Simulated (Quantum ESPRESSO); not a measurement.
## CrB2: two couplings from three orders, and a test

Can a spin model with two couplings foretell the energy of a further order of CrB2?

Program: Quantum ESPRESSO 7.5. Level of theory: PBE; plane waves with GBRV 1.5 PBE potentials, no spin-orbit coupling. Results are calculated unless marked as measured.

## 1. Set-up

Symmetry: P6/mmm, No. 191, hexagonal system. Conventional cell: a = 2.970 Å, b = 2.970 Å, c = 3.070 Å, α = 90.00°, β = 90.00°, γ = 120.00°. Nearest to Cr lie 12 B at 2.30 Å. Nearest to B lie 3 B at 1.71 Å and 6 Cr at 2.30 Å. Farther neighbours are not listed.

Structure file:

```cif
data_structure
_symmetry_space_group_name_H-M 'P 1'
_symmetry_Int_Tables_number 1
_cell_length_a 2.9700
_cell_length_b 2.9700
_cell_length_c 3.0700
_cell_angle_alpha 90.000
_cell_angle_beta 90.000
_cell_angle_gamma 120.000
_cell_volume 23.45
loop_
_atom_site_label
_atom_site_type_symbol
_atom_site_fract_x
_atom_site_fract_y
_atom_site_fract_z
_atom_site_occupancy
Cr1 Cr 0.00000 0.00000 0.00000 1
B2 B 0.33333 0.66667 0.50000 1
B3 B 0.66667 0.33333 0.50000 1
```

The cell comes from the Crystallography Open Database.

## 2. The parallel order

All energies count from this run.

ASE passes magmoms on as starting_magnetization. pw.x reads values of 1 or more as Bohr magnetons; where all are smaller, it reads them as fractions of the valence charge.

pw.py

```python
from ase import Atoms
from ase.calculators.espresso import Espresso, EspressoProfile

atoms = Atoms(['Cr', 'B', 'B'],
    cell=[[2.97, 0.0, 0.0],
         [-1.485, 2.57209545, 0.0],
         [0.0, 0.0, 3.07]],
    scaled_positions=[[0.0, 0.0, 0.0],
         [0.33333333, 0.66666667, 0.5],
         [0.66666667, 0.33333333, 0.5]],
    pbc=True,
    magmoms=[2.5, 0.0, 0.0])
input_data = {
    'control': {'calculation': 'scf', 'prefix': 'pwscf', 'outdir': './tmp', 'disk_io': 'nowf', 'tprnfor': True, 'tstress': True},
    'system': {'ecutwfc': 40.0, 'ecutrho': 280.0, 'nbnd': 18, 'occupations': 'smearing', 'smearing': 'fd', 'degauss': 0.00734986, 'nspin': 2},
    'electrons': {'conv_thr': 6e-09, 'electron_maxstep': 150, 'mixing_beta': 0.3},
}
atoms.calc = Espresso(
    profile=EspressoProfile(command='mpirun -n 2 pw.x -nk 2', pseudo_dir='pseudo'),
    pseudopotentials={'Cr': 'cr_pbe_v1.5.uspp.F.UPF', 'B': 'b_pbe_v1.4.uspp.F.UPF'},
    input_data=input_data,
    kpts=(10, 10, 10),
    koffset=(0, 0, 0))
energy = atoms.get_potential_energy(force_consistent=True)
print(f'free energy: {energy:.6f} eV')
print('site moments (muB):', atoms.get_magnetic_moments().round(3))
```

espresso.pwi

```
&CONTROL
   calculation      = 'scf'
   tstress          = .true.
   tprnfor          = .true.
   outdir           = './tmp'
   prefix           = 'pwscf'
   disk_io          = 'nowf'
   pseudo_dir       = 'pseudo'
/
&SYSTEM
   nbnd             = 18
   ecutwfc          = 40.0
   ecutrho          = 280.0
   occupations      = 'smearing'
   degauss          = 0.00734986
   smearing         = 'fd'
   nspin            = 2
   starting_magnetization(1) = 2.5
   starting_magnetization(2) = 0.0
   ntyp             = 2
   nat              = 3
   ibrav            = 0
/
&ELECTRONS
   electron_maxstep = 150
   conv_thr         = 6e-09
   mixing_beta      = 0.3
/
&IONS
/
&CELL
/
&FCP
/
&RISM
/
ATOMIC_SPECIES
Cr  51.9961 cr_pbe_v1.5.uspp.F.UPF
B  10.81 b_pbe_v1.4.uspp.F.UPF

K_POINTS automatic
10 10 10  0 0 0

CELL_PARAMETERS angstrom
2.97000000000000 0.00000000000000 0.00000000000000
-1.48500000000000 2.57209545000000 0.00000000000000
0.00000000000000 0.00000000000000 3.07000000000000

ATOMIC_POSITIONS angstrom
Cr  0.0000000000 0.0000000000 0.0000000000  
B  -0.0000000149 1.7147303086 1.5350000000  
B  1.4850000149 0.8573651414 1.5350000000
```

Command:

```
$ OMP_NUM_THREADS=1 python3 pw.py > pw.log
```

Log:

```text
free energy: -2562.737368 eV
site moments (muB): [ 1.224 -0.014 -0.014]
--- espresso.pwo ---
Program PWSCF v.7.5 starts
     [... lines left out ...]
     number of atoms/cell      =            3
     [... lines left out ...]
     number of electrons       =        20.00
     number of Kohn-Sham states=           18
     kinetic-energy cutoff     =      40.0000  Ry
     charge density cutoff     =     280.0000  Ry
     scf convergence threshold =      6.0E-09
     [... lines left out ...]
     24 Sym. Ops., with inversion, found
     [... lines left out ...]
     number of k points=    84  Fermi-Dirac smearing, width (Ry)=  0.0073
     [... lines left out ...]
     iteration # 14     ecut=    40.00 Ry     beta= 0.30
     [... lines left out ...]
     Magnetic moment per site  (integrated on atomic sphere of radius R)
     atom   1 (R=0.320)  charge= 11.8108  magn=  1.2236
     atom   2 (R=0.238)  charge=  1.3351  magn= -0.0145
     atom   3 (R=0.238)  charge=  1.3351  magn= -0.0145
     [... lines left out ...]
     the Fermi energy is    16.4723 ev
!    total energy              =    -188.35773887 Ry
     estimated scf accuracy    <          2.5E-09 Ry
     smearing contrib. (-TS)   =      -0.00497061 Ry
     [... lines left out ...]
     total magnetization       =     1.29 Bohr mag/cell
     absolute magnetization    =     1.39 Bohr mag/cell
     convergence has been achieved in  14 iterations
     [... lines left out ...]
     Total force =     0.000000     Total SCF correction =     0.000000
     [... lines left out ...]
          total   stress  (Ry/bohr**3)                   (kbar)     P=      -40.40
     [... lines left out ...]
   JOB DONE.
```

Wall time 20 s (2 MPI ranks of Arm Neoverse V2, shared host); peak memory 0.25 GiB.

Spin moment in the atom's sphere by atom:

```
atom  spin moment in the atom's sphere (μB)
 Cr1                                   1.22
  B2                                  -0.01
  B3                                  -0.01
```

This step gave:

```
smearing term TS       : 0.06763 eV
pressure               : -4.040 GPa
magnetization          : 1.286 μB
absolute magnetization : 1.388 μB
final state            : ferromagnetic
```

## 3. The orders used for the fit

The other orders were run with the same settings, on meshes that hold the same points. Free energies are divided by the number of Cr atoms; q is in fractions of the reciprocal vectors of the first run's cell.

| order | atoms | mesh | free energy (eV) | eV per Cr | largest moment (μB) |
| --- | --- | --- | --- | --- | --- |
| F + | 3 | 10×10×10 | -2562.7376 | -2562.7376 | 1.22 |
| AF q=(0,1/2,0) +- | 6 | 10×5×10 | -5125.5469 | -2562.7734 | 1.28 |
| AF q=(0,0,1/2) +- | 6 | 10×10×5 | -5125.4455 | -2562.7227 | 1.37 |

## 4. Counting neighbours

With E = −Σ J e_i·e_j over ordered pairs of unit vectors, turning a neighbour from parallel to opposed costs 2J a Cr atom. So an order lies 2 Σ n J over the parallel one, n being the opposed neighbours in each shell.

```csv
shell,distance (Å),neighbours,"opposed in AF q=(0,1/2,0) +-","opposed in AF q=(0,0,1/2) +-","opposed in AF q=(0,1/2,1/2) +-"
J1,2.97,6,4,0,4
J2,3.07,2,0,2,2
J3,4.27,12,8,12,4
```

Only J1 and J2 are kept.

## 5. Solving

```
2 × 4 × J1 = -35.8 meV    (AF q=(0,1/2,0) +-)
2 × 2 × J2 = +14.8 meV    (AF q=(0,0,1/2) +-)
J1 = -4.47 meV
J2 = +3.70 meV
```

## 6. The test

The couplings now give the orders that were left out:

```
2 × 4 × (-4.47) + 2 × 2 × (+3.70) = -21.0 meV    (AF q=(0,1/2,1/2) +-)
```

The runs themselves:

| order | atoms | mesh | free energy (eV) | eV per Cr | largest moment (μB) | over the parallel order (meV) | foretold (meV) |
| --- | --- | --- | --- | --- | --- | --- | --- |
| AF q=(0,1/2,1/2) +- | 6 | 10×5×10 | -5125.4579 | -2562.7289 | 1.33 | +8.7 | -21.0 |

## 7. Summary of results

| Quantity | Value |
| --- | --- |
| J1 (Cr–Cr at 2.97 Å) | -4.47 meV |
| J2 (Cr–Cr at 3.07 Å) | 3.7 meV |
| largest miss on the orders left out | 30 meV |

The model misses the order left out by 30 meV, 83 % of the largest energy difference, so it fails: these couplings alone don't describe the crystal. The largest moment changes by 11 % between the orders. Shells that were dropped are folded into the couplings or show in the miss. The smearing terms TS of the orders run from 52 to 83 meV a seeded atom, so the differences would change at a smaller width: an order with a larger TS is lowered more by the smearing. Energies are free energies at an electronic temperature of 1160 K, which lowers moments and differences where the moments are itinerant.

[Logs and program files are shortened in this print: banners, set-up blocks, solver, clock and traceback lines can be left out without a mark of their own.]

[Logs are printed without paths, hosts, clocks, repeated set-up lines and the standing remarks that a program may print on its own settings, such as how far it seeks lower states.]

[Hosts, paths, dates, database ids (printed as entryN), source tags and the programs' standing remarks are cut or masked in the printed files.]

[Where a cell is said to come from a database of computed structures, the database is the Materials Project.]
